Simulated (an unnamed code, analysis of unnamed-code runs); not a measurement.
# Capture and optical transitions at V_O (F centre) in Li2O (Fm-3m) (+1/0), part 2 of 2

Aim: the energy curves of two charge states of V_O (F centre) in Li2O (Fm-3m) along the line between their structures, and what follows for transitions and capture. Model: a cell of 96 host atoms with 1 O taken out, both states relaxed beforehand.

unnamed code; plane-wave PAW DFT, PBEsol; two charge states of a defect supercell on the line between their minima, with what follows for optical transitions and capture.

So far. Step 4 (The curves put together): ΔQ = 0.796 amu½ Å, ΔR = 0.274 Å, so the mode's mass is 8.4 amu. Step 7 (The coupling): The largest couplings of the defect level to single states of the window: c4 (+2.98 eV) 0.16, c3 (+2.39 eV) 0.15, c6 (+3.20 eV) 9.1e-4, c1 (+2.35 eV) 7.1e-4, v5 (-3.06 eV) 5.5e-4.

### 8. Masses of the carriers

A charged centre draws or repels the carrier, by a factor that depends on its mass.

The input, masses/input.yaml:

```yaml
crystal:
  lattice:
    - [0.0, 2.2899436, 2.2899436]
    - [2.2899436, 0.0, 2.2899436]
    - [2.2899436, 2.2899436, 0.0]
  atoms:
    - { symbol: Li, position: [0.75, 0.75, 0.75] }
    - { symbol: Li, position: [0.25, 0.25, 0.25] }
    - { symbol: O, position: [0.0, 0.0, 0.0] }
basis:
  ecutwfc: 420
  xc_grid: 2
hamiltonian:
  xc: pbesol
kpoints:
  mp_grid: { grid: [10, 10, 10] }
scf:
  occupations: { method: fixed }
  n_extra_bands: 6
  self_checks: high
output:
  eigenstates:
    kpoints:
      - [0.0, 0.0, 0.0]
      - [0.0, 0.01093368, 0.01093368]
      - [0.0, -0.01093368, -0.01093368]
      - [0.01093368, 0.0, 0.01093368]
      - [-0.01093368, 0.0, -0.01093368]
      - [0.01093368, 0.01093368, 0.0]
      - [-0.01093368, -0.01093368, 0.0]
      - [0.0, 0.5, 0.5]
      - [0.0, 0.51093368, 0.51093368]
      - [0.0, 0.48906632, 0.48906632]
      - [0.01093368, 0.5, 0.51093368]
      - [-0.01093368, 0.5, 0.48906632]
      - [0.01093368, 0.51093368, 0.5]
      - [-0.01093368, 0.48906632, 0.5]
checkpoint:
  read: "../edges.run"
```

Launch:

```bash
> dft run input.yaml --threads 4 --pin off --max-ram 7536MiB --backend cpu --events-out ev --progress --plain --runs-dir out
```

The job ended after 0.42 s (4 threads of Arm Neoverse V1, shared host; peak memory 0.27 GiB; 1 s of CPU time).

Second differences of the edge levels at 0.03 Å⁻¹, averaged as inverse masses over directions and degenerate bands, give 0.51 mₑ for electrons and 1.33 mₑ for holes (no spin–orbit coupling). They enter the Sommerfeld factor and the thermal velocity alone.

### 9. Capture of an electron, charge +1 to 0

The curves, the energy released (gap less level) and the coupling give the rate of capture by emission of many phonons. The lines are broadened by 0.8 of the final state's quantum from a parabola through all points (the command fits its own curves, starred points included); the degeneracy counts equivalent final structures from the two point groups; the ions beyond the cell enter as one more mode, at the host's longitudinal optical energy from its linear-response run.

The input, cc1.electron.yaml:

```yaml
curves:
  runs:
    initial: [cc1.qp1_M1.lm1.run, cc1.qp1_M1.lm0.5.run, cc1.qp1_M1.l0.run, cc1.qp1_M1.l0.25.run, cc1.qp1_M1.l0.5.run, cc1.qp1_M1.l0.75.run, cc1.qp1_M1.l1.run, cc1.qp1_M1.l1.5.run, cc1.qp1_M1.l2.run]
    final: [cc1.q0.lm1.run, cc1.q0.lm0.5.run, cc1.q0.l0.run, cc1.q0.l0.25.run, cc1.q0.l0.5.run, cc1.q0.l0.75.run, cc1.q0.l1.run, cc1.q0.l1.5.run, cc1.q0.l2.run]
    polar_host:
      electronic_epsilon: 2.93
      static_epsilon: 6.74
      phonon_energy: "87.5 meV"
energy_released: "2.501 eV"
coupling: 0.0856
coupling_at: final
degeneracy: 1
carrier:
  effective_mass: 0.507
  charge_ratio: -1
  epsilon: 6.74
temperatures: [77, 100, 150, 300, 350, 600]
broadening: "55.6 meV"
```

Launch:

```bash
> dft capture-carriers cc1.electron.yaml
```

Wall time 0.62 s (4 threads).

The same call with one choice changed, at 300 K:

```tsv
change	C (cm³/s)	ratio to the first
none	1.31e-12	1
no polar mode of the host	1.30e-23	1.0e-11
the coupling taken at the initial minimum (wrong on purpose)	2.96e-13	0.23
a broadening of 1.2 phonon quanta	1.86e-12	1.4
```

With curves fitted to degree 4 the command refused:

```text
Error: invalid value for `curves`: the initial curve: the fitted polynomial of degree 4 falls without bound. Take an even degree from 2, another one if this is even, or add points further out
```

### 10. Capture of a hole, charge 0 to +1

The curves, the energy released (the level) and the coupling give the rate of capture by emission of many phonons. The lines are broadened by 0.8 of the final state's quantum from a parabola through all points (the command fits its own curves, starred points included); the degeneracy counts equivalent final structures from the two point groups; the ions beyond the cell enter as one more mode, at the host's longitudinal optical energy from its linear-response run.

The input, cc1.hole.yaml:

```yaml
curves:
  runs:
    initial: [cc1.q0.lm1.run, cc1.q0.lm0.5.run, cc1.q0.l0.run, cc1.q0.l0.25.run, cc1.q0.l0.5.run, cc1.q0.l0.75.run, cc1.q0.l1.run, cc1.q0.l1.5.run, cc1.q0.l2.run]
    final: [cc1.qp1_M1.lm1.run, cc1.qp1_M1.lm0.5.run, cc1.qp1_M1.l0.run, cc1.qp1_M1.l0.25.run, cc1.qp1_M1.l0.5.run, cc1.qp1_M1.l0.75.run, cc1.qp1_M1.l1.run, cc1.qp1_M1.l1.5.run, cc1.qp1_M1.l2.run]
    polar_host:
      electronic_epsilon: 2.93
      static_epsilon: 6.74
      phonon_energy: "87.5 meV"
energy_released: "2.378 eV"
coupling: 0.000279
coupling_at: initial
degeneracy: 1
carrier:
  effective_mass: 1.333
  charge_ratio: 0
  epsilon: 6.74
temperatures: [77, 150, 250, 300, 500, 700]
broadening: "58.8 meV"
```

Launch:

```bash
> dft capture-carriers cc1.hole.yaml
```

Run time: 0.63 s. Hardware: 4 threads.

### 11. What came out

```
level (plus 1/0) above the valence top       : 2.38 eV
ΔQ                                           : 0.80 amu½ Å
relaxation energy of charge plus 1           : 0.41 eV
relaxation energy of charge 0                : 0.38 eV
effective phonon of charge 0                 : 70 meV
Huang–Rhys factor of charge 0                : 5.4
vertical level, plus 1 to 0                  : 3.15 eV above the valence top
vertical level, 0 to plus 1                  : 1.57 eV above the valence top
coupling to the filled band states v2 v3 v4  : 2.8e-4 eV amu⁻½ Å⁻¹
coupling to the empty band states c1 c2 c3   : 0.086 eV amu⁻½ Å⁻¹
capture coefficient for an electron at 300 K : 1.3e-12 cm³/s
```

A change of charge +1/0 moves the atoms by ΔQ = 0.80 amu½ Å and the cell's lattice takes up 0.41 eV (charge +1) and 0.38 eV (charge 0). From the lower to the upper state's minimum the largest moves are 0.08 to 0.09 Å, by 8 Li atoms, 2.1 Å from the defect's centre. From the cell's curves alone, an electron falling from the conduction bottom emits at 2.12 eV, and lifting it back takes 2.91 eV. For +1 to 0, the corrected one-particle levels (2.49 and 4.00 eV) miss the vertical level from total energies (3.15 eV) by up to 0.85 eV; PBEsol's curvature in the occupation and the error of the finite-size corrections both go into that miss. For 0 to +1, the corrected one-particle levels (2.56 and 0.82 eV) miss the vertical level from total energies (1.57 eV) by up to 0.99 eV; PBEsol's curvature in the occupation and the error of the finite-size corrections both go into that miss. With the corrections the emission is 1.73 eV, not 2.12: the difference comes from what the ions beyond the cell would take up later and the corrections and alignments at the two structures. The electron coefficient changes by a factor of 1.0e-11 with no polar mode of the host and 1.4 with a broadening of 1.2 phonon quanta. The electron run with curves fitted to another degree was refused, so that test is open. Capture of an electron releases 2.50 eV; the fitted curves cross only beyond the computed points (the host's polar mode, which takes up energy too, isn't in these curves), and C is 1.3e-12 cm³/s at 300 K: weak for a trap, but above radiative capture (about 1e-13 cm³/s). Along this line the defect level barely couples to the filled band states taken, so the printed hole coefficient (6.4e-18 cm³/s at 300 K) isn't taken as a result: other states of the band, or modes off this line, can couple more. One coordinate stands for all modes. Where the curves cross high up or not at all, a rate falls steeply with the energy released, so the functional's gap error can move it by orders of magnitude. Ions beyond the cell can't answer the change of charge, so relaxation energies and S on the line, which come from uncorrected cell energies, are too small in ionic hosts, in small cells by a factor that can pass two. The runs told in this session's steps took 7.3 min of wall time together, on 4 threads. What this leaves open: sampling at the zone centre alone can move energies of charged and open-shell states by tenths of an eV or more in cells of this size; PBEsol makes the gap too small and tends to spread out bound carriers.

[Logs are printed without paths, hosts, clocks, repeated set-up lines and the standing remarks that a program may print on its own settings, such as how far it seeks lower states.]

[Hosts, paths, dates, database ids (printed as entryN), source tags and the programs' standing remarks are cut or masked in the printed files.]

[For some hosts the program warned that the k-mesh of the response run may be too coarse for force constants and the static dielectric constant; such warnings are not shown here.]
